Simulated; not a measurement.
**The self-interstitial S_i (6-fold void) in SrAl2S4 (Cccm) at charge +1**

How does the lattice of SrAl2S4 (Cccm) respond to S_i (6-fold void) at charge +1, and which states lie at the filling edge? The model is a cell of 56 host atoms with 1 S put in.

Program: an electronic-structure code. Level of theory: plane-wave PAW DFT, PBEsol; relaxation and single points of a defect supercell at fixed charge in a uniform background. Results are calculated unless marked as measured.

## Step 1: Set-up

The cell holds 57 atoms: 8 Sr, 16 Al and 33 S. Its edges and angles: a = 14.695 Å, b = 11.978 Å, c = 11.937 Å, α = 75.8°, β = 52.2°, γ = 52.0°. It derives from SrAl2S4 (space group Cccm). Nearest the centre at fractional (0.111, 0.111, 0.889): S57 at 0.00 Å, S30 at 2.94 Å, S27 at 2.94 Å, Sr3 at 2.97 Å, Sr2 at 2.97 Å, S46 at 3.04 Å, S45 at 3.04 Å, S44 at 3.21 Å. The cell carries charge +1.

Screening for the image-charge correction: ε∞ = (5.15, 4.65, 4.64), ε0 = (9.32, 8.46, 7.92), from a response run on this crystal (DFPT, PBEsol) at that run's own cell.

The cell's shortest repeat is 11.8 Å.

The total moment is held at 1 μB.

## Step 2: Relaxation, PBEsol

Random displacements of about 0.05 Å break the site symmetry at the start, so that the relaxation can reach a distorted minimum if there is one. Forces are taken at one point at (¼, ¼, ¼). The cell holds 1 electron fewer than the neutral one, with a uniform background that keeps it neutral on the whole. The electron count is odd, so at least one spin is unpaired; this run locks the moment at 1 μB.

The input, qp1_M1.relax/input.yaml:

```yaml
crystal:
  lattice:
    - [0.0, 10.36681709, 10.41477452]
    - [5.91708563, 0.0, 10.41477452]
    - [5.91708563, 10.36681709, 0.0]
  atoms:
    - { symbol: Sr, position: [0.375, 0.875, 0.125] }
    - { symbol: Sr, position: [0.375, 0.875, 0.625] }
    - { symbol: Sr, position: [0.875, 0.375, 0.125] }
    - { symbol: Sr, position: [0.875, 0.375, 0.625] }
    - { symbol: Sr, position: [0.125, 0.625, 0.375] }
    - { symbol: Sr, position: [0.125, 0.625, 0.875] }
    - { symbol: Sr, position: [0.625, 0.125, 0.375] }
    - { symbol: Sr, position: [0.625, 0.125, 0.875] }
    - { symbol: Al, position: [0.11860939, 0.88139061, 0.11981368] }
    - { symbol: Al, position: [0.11860939, 0.88139061, 0.61981368] }
    - { symbol: Al, position: [0.61860939, 0.38139061, 0.11981368] }
    - { symbol: Al, position: [0.61860939, 0.38139061, 0.61981368] }
    - { symbol: Al, position: [0.38139061, 0.61860939, 0.38018632] }
    - { symbol: Al, position: [0.38139061, 0.61860939, 0.88018632] }
    - { symbol: Al, position: [0.88139061, 0.11860939, 0.38018632] }
    - { symbol: Al, position: [0.88139061, 0.11860939, 0.88018632] }
    - { symbol: Al, position: [0.36981368, 0.13018632, 0.36860939] }
    - { symbol: Al, position: [0.36981368, 0.13018632, 0.86860939] }
    - { symbol: Al, position: [0.86981368, 0.63018632, 0.36860939] }
    - { symbol: Al, position: [0.86981368, 0.63018632, 0.86860939] }
    - { symbol: Al, position: [0.13018632, 0.36981368, 0.13139061] }
    - { symbol: Al, position: [0.13018632, 0.36981368, 0.63139061] }
    - { symbol: Al, position: [0.63018632, 0.86981368, 0.13139061] }
    - { symbol: Al, position: [0.63018632, 0.86981368, 0.63139061] }
    - { symbol: S, position: [0.32363615, 0.67636385, 0.09106717] }
    - { symbol: S, position: [0.32363615, 0.67636385, 0.59106717] }
    - { symbol: S, position: [0.82363615, 0.17636385, 0.09106717] }
    - { symbol: S, position: [0.82363615, 0.17636385, 0.59106717] }
    - { symbol: S, position: [0.17636385, 0.82363615, 0.40893283] }
    - { symbol: S, position: [0.17636385, 0.82363615, 0.90893283] }
    - { symbol: S, position: [0.67636385, 0.32363615, 0.40893283] }
    - { symbol: S, position: [0.67636385, 0.32363615, 0.90893283] }
    - { symbol: S, position: [0.34106717, 0.15893283, 0.07363615] }
    - { symbol: S, position: [0.34106717, 0.15893283, 0.57363615] }
    - { symbol: S, position: [0.84106717, 0.65893283, 0.07363615] }
    - { symbol: S, position: [0.84106717, 0.65893283, 0.57363615] }
    - { symbol: S, position: [0.15893283, 0.34106717, 0.42636385] }
    - { symbol: S, position: [0.15893283, 0.34106717, 0.92636385] }
    - { symbol: S, position: [0.65893283, 0.84106717, 0.42636385] }
    - { symbol: S, position: [0.65893283, 0.84106717, 0.92636385] }
    - { symbol: S, position: [0.41743096, 0.91743096, 0.33256904] }
    - { symbol: S, position: [0.41743096, 0.91743096, 0.83256904] }
    - { symbol: S, position: [0.91743096, 0.41743096, 0.33256904] }
    - { symbol: S, position: [0.91743096, 0.41743096, 0.83256904] }
    - { symbol: S, position: [0.08256904, 0.08256904, 0.16743096] }
    - { symbol: S, position: [0.08256904, 0.08256904, 0.66743096] }
    - { symbol: S, position: [0.58256904, 0.58256904, 0.16743096] }
    - { symbol: S, position: [0.58256904, 0.58256904, 0.66743096] }
    - { symbol: S, position: [0.08256904, 0.58256904, 0.16743096] }
    - { symbol: S, position: [0.08256904, 0.58256904, 0.66743096] }
    - { symbol: S, position: [0.58256904, 0.08256904, 0.16743096] }
    - { symbol: S, position: [0.58256904, 0.08256904, 0.66743096] }
    - { symbol: S, position: [0.41743096, 0.41743096, 0.33256904] }
    - { symbol: S, position: [0.41743096, 0.41743096, 0.83256904] }
    - { symbol: S, position: [0.91743096, 0.91743096, 0.33256904] }
    - { symbol: S, position: [0.91743096, 0.91743096, 0.83256904] }
    - { symbol: S, position: [0.110877, 0.110877, 0.889123] }
  host:
    repeats: [1, 1, 1]
    atoms:
      - { symbol: Sr, position: [0.375, 0.875, 0.125] }
      - { symbol: Sr, position: [0.375, 0.875, 0.625] }
      # ... 54 more atoms of the perfect host
total_charge: 1
basis:
  ecutwfc: 420
  xc_grid: 2
hamiltonian:
  xc: pbesol
kpoints:
  mp_grid: { grid: [1, 1, 1], shift: [0.25, 0.25, 0.25] }
magnetization:
  spin_polarized: true
  initial_magnetization: 1
  spin_locking: { lock_magnetization: hard }
scf:
  occupations: { method: fixed }
  max_iter: 100
output:
  forces: true
  charged_corrections:
    epsilon: [5.15, 4.65, 4.64]
    static_epsilon: [9.32, 8.46, 7.92]
    defect_position: [0.110877, 0.110877, 0.889123]
relax:
  f_tol: 0.02
  max_steps: 80
  random_displacement: { amplitude: 0.05, seed: 677 }
checkpoint:
  write: "../qp1_M1.relax.run"
  compress: false
  write_wavefunctions: true
  write_every: 100000
```

Started as:

```bash
dft run input.yaml --threads 4 --pin off --max-ram 7536MiB --backend cpu --events-out ev --progress --plain --runs-dir out
```

Numbers of over 12 decimals in the logs are rounded to 6 here.

Log:

```text
[... repeated set-up lines and file paths are left out, and long positions are rounded to six places ...]
Engine: dft, aarch64-unknown-linux-gnu
Pseudopotentials: kind: paw
Pseudopotential: Sr, paw, valence charge 10, recommended cutoff 420 eV (normal), Sr.paw
Pseudopotential: Al, paw, valence charge 3, recommended cutoff 420 eV (normal), Al.paw
Pseudopotential: S, paw, valence charge 6, recommended cutoff 420 eV (normal), S.paw
Functional definition: PBEsol
  exchange = pbesol_x
  correlation = pbesol_c
Crystal: 57 atoms, lattice volume = 1277.713 Å³
Basis set: ecut = 420 eV, 24919 PW (Γ), exchange–correlation on 200×162×160 points (8 copies of the dense FFT grid, shifted against one another)
Bands: 220, of which v1, the nominal top of the filled ones, is band 163 counted from 1 (162 counted from 0)
Symmetry: 1 space group operations
k-points: 1
Non-local potential: Sr, projectors of the file, l = 0: 3, l = 1: 2, l = 2: 2
Non-local potential: Al, projectors of the file, l = 0: 2, l = 1: 2, l = 2: 1
Non-local potential: S, projectors of the file, l = 0: 2, l = 1: 2, l = 2: 2
PAW form: soft (Blöchl's): semilocal exchange-correlation on the pseudo side does not see the compensation charge
PAW frozen core: Sr, regenerated for the run's functional, and the local potential with it (the file was generated under x = pbe(κ = 0.804, μ = 0.219515), c = pbe(β = 0.066725))
PAW frozen core: Al, regenerated for the run's functional, and the local potential with it (the file was generated under x = pbe(κ = 0.804, μ = 0.219515), c = pbe(β = 0.066725))
PAW frozen core: S, regenerated for the run's functional, and the local potential with it (the file was generated under x = pbe(κ = 0.804, μ = 0.219515), c = pbe(β = 0.066725))
PAW one-centre angular grid: Sr, 110 points (default); XC on 64 Gauss nodes
PAW one-centre angular grid: Al, 110 points (default); XC on 64 Gauss nodes
PAW one-centre angular grid: S, 110 points (default); XC on 64 Gauss nodes
Initial density: superposition of atomic densities (chi_scale 0.1, normalization cell, long waves kept (reshape's long-wave potential 0.09 eV rms))
Starting moments: Σ|m| = 1 μB on 57 of 57 sites
Initial wavefunctions: pseudopotential atomic-orbital guess
Functional: x = pbesol(κ = 0.804, μ = 0.123457), c = pbesol(β = 0.046)
SCF iter   1: F=—  HF=-65630.759037 eV  |F-HF|=—  |Δ(HF+E_count)|=         —  Δρ=2.14e-2 (↑1.98e-2 ↓2.14e-2)  dr2=4.21e1  dr2_m=1.54e-1  M=1.000 μB ∫|m|=1.015 μB  β_m=0.30  ethr=3.10e-3  ⟨swp⟩=8.0  Hψ=1614  notcnv=0  defer=106
preconditioner: auto → Resta (q_TF=auto, 2.172 Å⁻¹)  ε∞=4.0  [insulator: Δε(μ)=0.149 eV  Ē_g=9.616 eV  n_scr=192 (ndim 8)  ℏωp=16.8 eV  f_vac=0.000  ε∞_Penn≈4.0]
spin=Collinear: Resta preconditioning applied to the charge; magnetization (m = ρ↑ − ρ↓) channel mixes plain (no charge-response kernel on spin).
SCF iter   2: F=—  HF=-65623.020600 eV  |F-HF|=—  |Δ(HF+E_count)|=    7.74e0  Δρ=1.44e-2 (↑1.38e-2 ↓1.44e-2)  dr2=1.82e1  dr2_m=7.28e-2  M=1.000 μB ∫|m|=1.021 μB  β_m=0.58  ethr=3.10e-3  ⟨swp⟩=3.0  Hψ=673  notcnv=0  defer=110
SCF iter   3: F=—  HF=-65616.647011 eV  |F-HF|=—  |Δ(HF+E_count)|=    6.37e0  Δρ=3.95e-3 (↑3.62e-3 ↓3.95e-3)  dr2=1.20e0  dr2_m=4.97e-3  M=1.000 μB ∫|m|=1.127 μB  β_m=0.63  ethr=3.10e-3  ⟨swp⟩=3.5  Hψ=809  notcnv=0  defer=111
SCF iter   4: F=—  HF=-65616.455171 eV  |F-HF|=—  |Δ(HF+E_count)|=   1.92e-1  Δρ=1.73e-3 (↑1.73e-3 ↓1.52e-3)  dr2=1.79e-1  dr2_m=6.43e-4  M=1.000 μB ∫|m|=1.173 μB  β_m=0.76  ethr=3.68e-4  ⟨swp⟩=4.5  Hψ=809  notcnv=0  defer=111
SCF iter   5: F=—  HF=-65616.485566 eV  |F-HF|=—  |Δ(HF+E_count)|=   3.04e-2  Δρ=1.25e-3 (↑1.25e-3 ↓1.10e-3)  dr2=1.32e-1  dr2_m=7.74e-4  M=1.000 μB ∫|m|=1.167 μB  β_m=0.64  ethr=5.52e-5  ⟨swp⟩=3.0  Hψ=576  notcnv=0  defer=111
SCF iter   6: F=—  HF=-65616.479700 eV  |F-HF|=—  |Δ(HF+E_count)|=   5.87e-3  Δρ=5.29e-4 (↑5.29e-4 ↓4.34e-4)  dr2=2.43e-2  dr2_m=1.57e-4  M=1.000 μB ∫|m|=1.195 μB  β_m=0.67  ethr=4.07e-5  ⟨swp⟩=3.0  Hψ=544  notcnv=0  defer=111
SCF iter   7: F=—  HF=-65616.483599 eV  |F-HF|=—  |Δ(HF+E_count)|=   3.90e-3  Δρ=2.41e-4 (↑2.28e-4 ↓2.41e-4)  dr2=7.10e-3  dr2_m=5.64e-5  M=1.000 μB ∫|m|=1.205 μB  β_m=0.72  ethr=7.48e-6  ⟨swp⟩=3.5  Hψ=521  notcnv=0  defer=111
SCF iter   8: F=—  HF=-65616.487196 eV  |F-HF|=—  |Δ(HF+E_count)|=   3.60e-3  Δρ=1.25e-4 (↑1.25e-4 ↓1.18e-4)  dr2=9.27e-4  dr2_m=8.53e-5  M=1.000 μB ∫|m|=1.220 μB  β_m=0.74  ethr=2.19e-6  ⟨swp⟩=2.5  Hψ=615  notcnv=0  defer=111
SCF iter   9: F=—  HF=-65616.488457 eV  |F-HF|=—  |Δ(HF+E_count)|=   1.26e-3  Δρ=1.06e-4 (↑1.01e-4 ↓1.06e-4)  dr2=1.60e-4  dr2_m=1.05e-4  M=1.000 μB ∫|m|=1.239 μB  β_m=0.87  ethr=2.85e-7  ⟨swp⟩=2.5  Hψ=600  notcnv=0  defer=111
SCF iter  10: F=—  HF=-65616.488943 eV  |F-HF|=—  |Δ(HF+E_count)|=   4.85e-4  Δρ=1.38e-4 (↑1.38e-4 ↓9.95e-5)  dr2=1.04e-4  dr2_m=1.54e-4  M=1.000 μB ∫|m|=1.265 μB  β_m=0.94  ethr=4.92e-8  ⟨swp⟩=3.0  Hψ=616  notcnv=0  defer=111
SCF iter  11: F=—  HF=-65616.489325 eV  |F-HF|=—  |Δ(HF+E_count)|=   3.82e-4  Δρ=1.39e-4 (↑1.39e-4 ↓1.29e-4)  dr2=4.25e-5  dr2_m=2.06e-4  M=1.000 μB ∫|m|=1.294 μB  β_m=0.46  ethr=3.20e-8  ⟨swp⟩=3.0  Hψ=712  notcnv=0  defer=111
SCF iter  12: F=-65616.490895 eV  HF=-65616.490535 eV  |F-HF|=3.60e-4  |Δ(HF+E_count)|=   1.21e-3  Δρ=1.79e-4 (↑1.79e-4 ↓1.69e-4)  dr2=7.70e-5  dr2_m=3.43e-4  M=1.000 μB ∫|m|=1.374 μB  β_m=0.52  ethr=1.31e-8  ⟨swp⟩=3.5  Hψ=912  notcnv=0  defer=111
SCF iter  13: F=-65616.493023 eV  HF=-65616.492715 eV  |F-HF|=3.08e-4  |Δ(HF+E_count)|=   2.18e-3  Δρ=1.99e-4 (↑1.90e-4 ↓1.99e-4)  dr2=2.58e-4  dr2_m=3.90e-4  M=1.000 μB ∫|m|=1.502 μB  β_m=0.99  ethr=1.31e-8  ⟨swp⟩=4.0  Hψ=917  notcnv=0  defer=111
SCF iter  14: F=-65616.490025 eV  HF=-65616.489793 eV  |F-HF|=2.32e-4  |Δ(HF+E_count)|=   2.92e-3  Δρ=1.47e-4 (↑1.47e-4 ↓1.42e-4)  dr2=6.38e-5  dr2_m=2.34e-4  M=1.000 μB ∫|m|=1.323 μB  β_m=0.99  ethr=1.31e-8  ⟨swp⟩=4.0  Hψ=1059  notcnv=0  defer=111  recentre
SCF iter  15: F=-65616.494185 eV  HF=-65616.494382 eV  |F-HF|=1.98e-4  |Δ(HF+E_count)|=   4.59e-3  Δρ=1.53e-4 (↑1.53e-4 ↓5.48e-5)  dr2=4.07e-4  dr2_m=1.12e-4  M=1.000 μB ∫|m|=1.610 μB  β_m=0.49  ethr=1.31e-8  ⟨swp⟩=5.0  Hψ=1248  notcnv=0  defer=111
SCF iter  16: F=-65616.493728 eV  HF=-65616.493090 eV  |F-HF|=6.39e-4  |Δ(HF+E_count)|=   1.29e-3  Δρ=2.35e-4 (↑2.35e-4 ↓1.97e-4)  dr2=1.63e-4  dr2_m=5.36e-4  M=1.000 μB ∫|m|=1.810 μB  β_m=0.99  ethr=1.31e-8  ⟨swp⟩=4.5  Hψ=1223  notcnv=0  defer=111  recentre
[...]
relax step   9: F+E_penalty+E_count = -65618.38579920 eV  Δ(F+E_penalty+E_count) = -1.311e-1 eV  max|allowed force component| = 3.156e-1 eV/Å  Δτ_max = 0.2000 Å  (6 SCF iters, dr2 threshold 1.00e-4 eV, accepted)
relax step  10: F+E_penalty+E_count = -65618.41786890 eV  Δ(F+E_penalty+E_count) = -3.207e-2 eV  max|allowed force component| = 1.338e-1 eV/Å  Δτ_max = 0.0766 Å  (6 SCF iters, dr2 threshold 6.22e-6 eV, accepted)
relax step  11: F+E_penalty+E_count = -65618.42727368 eV  Δ(F+E_penalty+E_count) = -9.405e-3 eV  max|allowed force component| = 7.515e-2 eV/Å  Δτ_max = 0.0661 Å  (7 SCF iters, dr2 threshold 1.12e-6 eV, accepted)
relax step  12: F+E_penalty+E_count = -65618.42637048 eV  Δ(F+E_penalty+E_count) = +9.032e-4 eV  max|allowed force component| = 9.717e-2 eV/Å  Δτ_max = 0.0657 Å  (7 SCF iters, dr2 threshold 1.02e-6 eV, rejected (line search))
relax step  13: F+E_penalty+E_count = -65618.43168418 eV  Δ(F+E_penalty+E_count) = -4.411e-3 eV  max|allowed force component| = 2.675e-2 eV/Å  Δτ_max = 0.0322 Å  (7 SCF iters, accepted)
SCF iter   1: F=—  HF=-65618.431947 eV  |F-HF|=—  |Δ(HF+E_count)|=         —  Δρ=3.18e-4 (↑2.50e-4 ↓3.18e-4)  dr2=4.58e-3  dr2_m=2.82e-4  M=1.000 μB ∫|m|=1.092 μB  β_m=0.30  ethr=1.34e-5  ⟨swp⟩=6.0  Hψ=832  notcnv=0  defer=111
SCF iter   2: F=—  HF=-65618.431458 eV  |F-HF|=—  |Δ(HF+E_count)|=   4.89e-4  Δρ=2.12e-4 (↑1.78e-4 ↓2.12e-4)  dr2=1.58e-3  dr2_m=1.47e-4  M=1.000 μB ∫|m|=1.092 μB  β_m=0.53  ethr=1.41e-6  ⟨swp⟩=2.0  Hψ=460  notcnv=0  defer=111
SCF iter   3: F=—  HF=-65618.431271 eV  |F-HF|=—  |Δ(HF+E_count)|=   1.87e-4  Δρ=5.51e-5 (↑4.97e-5 ↓5.51e-5)  dr2=7.17e-5  dr2_m=1.31e-5  M=1.000 μB ∫|m|=1.092 μB  β_m=0.63  ethr=4.86e-7  ⟨swp⟩=2.0  Hψ=643  notcnv=0  defer=110
SCF iter   4: F=—  HF=-65618.432336 eV  |F-HF|=—  |Δ(HF+E_count)|=   1.07e-3  Δρ=1.20e-5 (↑1.20e-5 ↓1.15e-5)  dr2=4.60e-6  dr2_m=5.80e-7  M=1.000 μB ∫|m|=1.092 μB  β_m=0.72  ethr=2.21e-8  ⟨swp⟩=2.5  Hψ=650  notcnv=0  defer=108
SCF iter   5: F=—  HF=-65618.432338 eV  |F-HF|=—  |Δ(HF+E_count)|=   1.78e-6  Δρ=2.67e-6 (↑2.67e-6 ↓2.61e-6)  dr2=3.05e-7  dr2_m=1.90e-8  M=1.000 μB ∫|m|=1.092 μB  β_m=0.82  ethr=1.42e-9  ⟨swp⟩=2.0  Hψ=649  notcnv=0  defer=108
iter 6 did not close the SCF: its close was put off for a magnetic moment that had not settled (scf_convergence_deferred on its scf_iter line)
SCF iter   6: F=-65618.432338 eV  HF=-65618.432338 eV  |F-HF|=8.50e-9  |Δ(HF+E_count)|=   1.95e-7  Δρ=8.34e-7 (↑7.24e-7 ↓8.34e-7)  dr2=4.59e-8  dr2_m=1.16e-9  M=1.000 μB ∫|m|=1.092 μB  β_m=0.85  ethr=3.08e-11  ⟨swp⟩=4.5  Hψ=1397  notcnv=0
SCF iter   7: F=-65618.432338 eV  HF=-65618.432338 eV  |F-HF|=4.95e-10  |Δ(HF+E_count)|=   2.54e-8  Δρ=2.42e-7 (↑2.33e-7 ↓2.42e-7)  dr2=5.87e-9  dr2_m=7.98e-11  M=1.000 μB ∫|m|=1.092 μB  ethr=1.41e-11  ⟨swp⟩=2.0  Hψ=1087  notcnv=0
SCF 14 converged in 7 iterations: F = -65618.432338 eV  dr2 = 5.87e-9
relax step  14: F+E_penalty+E_count = -65618.43233823 eV  Δ(F+E_penalty+E_count) = -6.540e-4 eV  max|allowed force component| = 1.225e-2 eV/Å  Δτ_max = 0.0221 Å  (7 SCF iters, accepted)
NSCF: frozen V_eff on 1 k-points
the band table was solved once a step of the walk had ended and its energy, with any forces and stress, was formed, with the checks that follow a solve (2448 applications of the Hamiltonian). They found nothing against the state; [...]
SCF converged after 7 iterations
Stability checked in part: among states of this total moment the steps that led to this state did not find it unstable. No probe was made; neither looks for a lower state of another moment (fixed_total_moment; see scf.lower_state_search)
Magnetization: 1.0000 μB (163.0000 up, 162.0000 down)
Absolute magnetization: 1.0905 μB (∫|ρ↑−ρ↓|, with the PAW one-centre terms)
Spin contamination: 0.0020 ħ² per cell (⟨S²⟩ above its minimum at these occupations)
Per-site moments (μB) at R_I (Å): [(0.00201194, 1.225712), (-0.00200834, 1.167333), (-3.7996045649628595e-5, 1.246088), [... 54 left out ...]
Free energy (F): -65618.432338 eV
Harris-Foulkes:  -65618.432338 eV  (|F-HF|=4.95e-10)
Internal energy: -65618.432338 eV  (E = F + TS)
E sigma→0 (E₀):  -65618.432338 eV
Fermi energy:    5.197968 (↑ 5.197968, ↓ 4.674233) eV
--- Per-component energies (eV) ---
  E_band       = -942.913460
  E_kinetic    = 5881.433743
  E_local      = -10244.116351  (includes V_loc(G=0)·N_el)
  E_nonlocal   = 2731.057872
  E_hartree    = 2952.753873
  E_xc         = -5189.439430
  E_vxc        = -4659.856964  (∫ρ·V_xc dr)
  E_paw        = -47711.193422  (= ΣΔE_a)
  E_vpaw       = -556.939314  (= ΣTr[D̂ρ^β])
  E_aug_tail   = 0.000001  (compensation charges beyond the density's cutoff)
  E_ewald      = -14042.353955
  E_core_change = 3.425331  (= ΣΔE_core)
  E_smearing   = -0.000000  (= −TS)
  E_closure    = -0.000000  (closes the sum)
  E_deformation_potential = 12.469375  (in the stress; not in F)
  Σ components = -65618.432338   (vs F -65618.432338, Δ=0.00e0)
--- Forces (eV/Å), atoms counted from 1 ---
  atom   1  Sr    -0.00062614    -0.00689190     0.00529481
  atom   2  Sr    -0.00297673     0.00308535    -0.00537586
  atom   3  Sr     0.00009629     0.00067615    -0.00367790
  [... 12 atoms left out ...]
  atom  16  Al     0.00920432    -0.00036879    -0.00924811
  [... 10 atoms left out ...]
  atom  27  S     -0.00238419    -0.00129188     0.00106789
  [... 2 atoms left out ...]
  atom  30  S      0.00586542    -0.00273041    -0.00221096
  [... 11 atoms left out ...]
  atom  42  S     -0.00461323    -0.00390422     0.00391454
  [... 1 atom left out ...]
  atom  44  S     -0.00205285     0.00142272    -0.00092461
  atom  45  S      0.00143770     0.00338482    -0.00034247
  atom  46  S     -0.00253710     0.00309144     0.00347576
  [... 10 atoms left out ...]
  atom  57  S     -0.00150768     0.00566768    -0.00451946
  max |Σ_I F_I| component: 1.84e-5 eV/Å
--- Charged-cell corrections in eV (Makov–Payne, q = +1.000 e, ε = [9.320, 8.460, 7.920]) ---
  F (periodic)     = -65618.432338  (uncorrected; the corrections below are reported, never added to it)
  E_corr1          = +0.223219  (monopole, q²α_M/2ε̄L, of the cell on which ε is isotropic)
  F Makov-Payne    = -65618.209119  (F + E_corr1; no measured alignment; for a localised charge, not one spread in a band: unchecked)
  no potential alignment in this run, which stands beside a crystal: run the host's input off dft write-host-input, and read the two finished runs by dft place-levels (neither reads a slab, a wire or a sheet, whose cell leaves a vacuum)
--- Band table (eV) ---
  k-point 0 ↑: bands = ["-28.9116", "-28.8372", "-28.8055", "-28.8032", [... 212 left out ...] "10.8294", "10.9015", "10.9362", "10.9614"]
  k-point 0 ↓: bands = ["-28.9103", "-28.8358", "-28.8053", "-28.8033", [... 212 left out ...] "10.8396", "10.9098", "10.9434", "10.9699"]
--- Relaxed structure (14 steps of the walk, 13 accepted, 0 SCFs on fresh bases) ---
  F+E_penalty+E_count = -65618.43233823 eV   max|allowed force component| = 1.225e-2 eV/Å
  atoms:
    - { symbol: Sr, position: [0.363765, 0.879324, 0.138576] }
    - { symbol: Sr, position: [0.414181, 0.820844, 0.572341] }
    - { symbol: Sr, position: [0.883501, 0.365925, 0.117381] }
    [... 12 atoms left out ...]
    - { symbol: Al, position: [0.884480, 0.117418, 0.879008] }
    [... 10 atoms left out ...]
    - { symbol: S, position: [0.824331, 0.176554, 0.090743] }
    [... 2 atoms left out ...]
    - { symbol: S, position: [0.174492, 0.820140, 0.911594] }
    [... 11 atoms left out ...]
    - { symbol: S, position: [0.406146, 0.938310, 0.840259] }
    [... 1 atom left out ...]
    - { symbol: S, position: [0.916842, 0.415707, 0.831194] }
    - { symbol: S, position: [0.081322, 0.079966, 0.172273] }
    - { symbol: S, position: [0.090346, 0.072227, 0.665901] }
    [... 10 atoms left out ...]
    - { symbol: S, position: [0.249419, 0.033870, 0.811540] }
```

Run time: 6.4 min. Hardware: 4 threads of Arm Neoverse V1, shared host; peak memory 3.1 GiB.

Step by step:

```tsv
step	energy less that of the first step (eV)	largest force component (eV/Å)
1	0.0000	1.1008
2	-0.5800	0.5093
3	-0.7949	0.1495
4	-0.8794	0.4438
5	-1.1048	0.8920
6	-1.3096	1.2864
7	-1.6614	0.8186
8	-1.7598	1.5118
9	-1.8909	0.3156
10	-1.9230	0.1338
11	-1.9324	0.0751
12	-1.9315	0.0972
13	-1.9368	0.0268
14	-1.9375	0.0122
```

Relaxation step 12 was tried and not accepted.

The atoms that moved most (Å, from the sites as typed, ahead of the random displacement, the mean shift of all atoms taken out):

```tsv
atom	dx	dy	dz	length
S57	-0.905	0.638	0.641	1.279
Sr2	-0.622	-0.134	-0.155	0.655
Al18	0.167	0.069	0.228	0.291
S26	-0.056	-0.030	-0.215	0.224
S42	0.179	-0.032	0.100	0.208
Sr1	0.116	0.030	-0.071	0.139
S41	0.033	-0.128	0.022	0.134
Al24	-0.013	-0.087	0.099	0.133
```

The largest force component ends at 0.0122 eV/Å, within the tolerance of 0.02 eV/Å. The energy fell by 1.94 eV, counted from the randomly displaced start.

Neighbours of S57 at the end:

```tsv
atom	distance (Å)
S42	2.064
Sr2	2.830
S34	2.899
S30	3.092
Al18	3.305
S45	3.376
S38	3.457
S46	3.459
```

Among the atoms that came to bonding distance: S42–S57 2.06 Å (from 3.21).

(Continued in part 2 of 2.)

[Logs are printed without paths, hosts, clocks, repeated set-up lines and the standing remarks that a program may print on its own settings, such as how far it seeks lower states.]

[Hosts, paths, dates, database ids (printed as entryN), source tags and the programs' standing remarks are cut or masked in the printed files.]

[A defect's name tells the site on which it was built; relaxed atoms can leave that site.]

[For some hosts the program warned that the k-mesh of the response run may be too coarse for force constants and the static dielectric constant; such warnings are not shown here.]
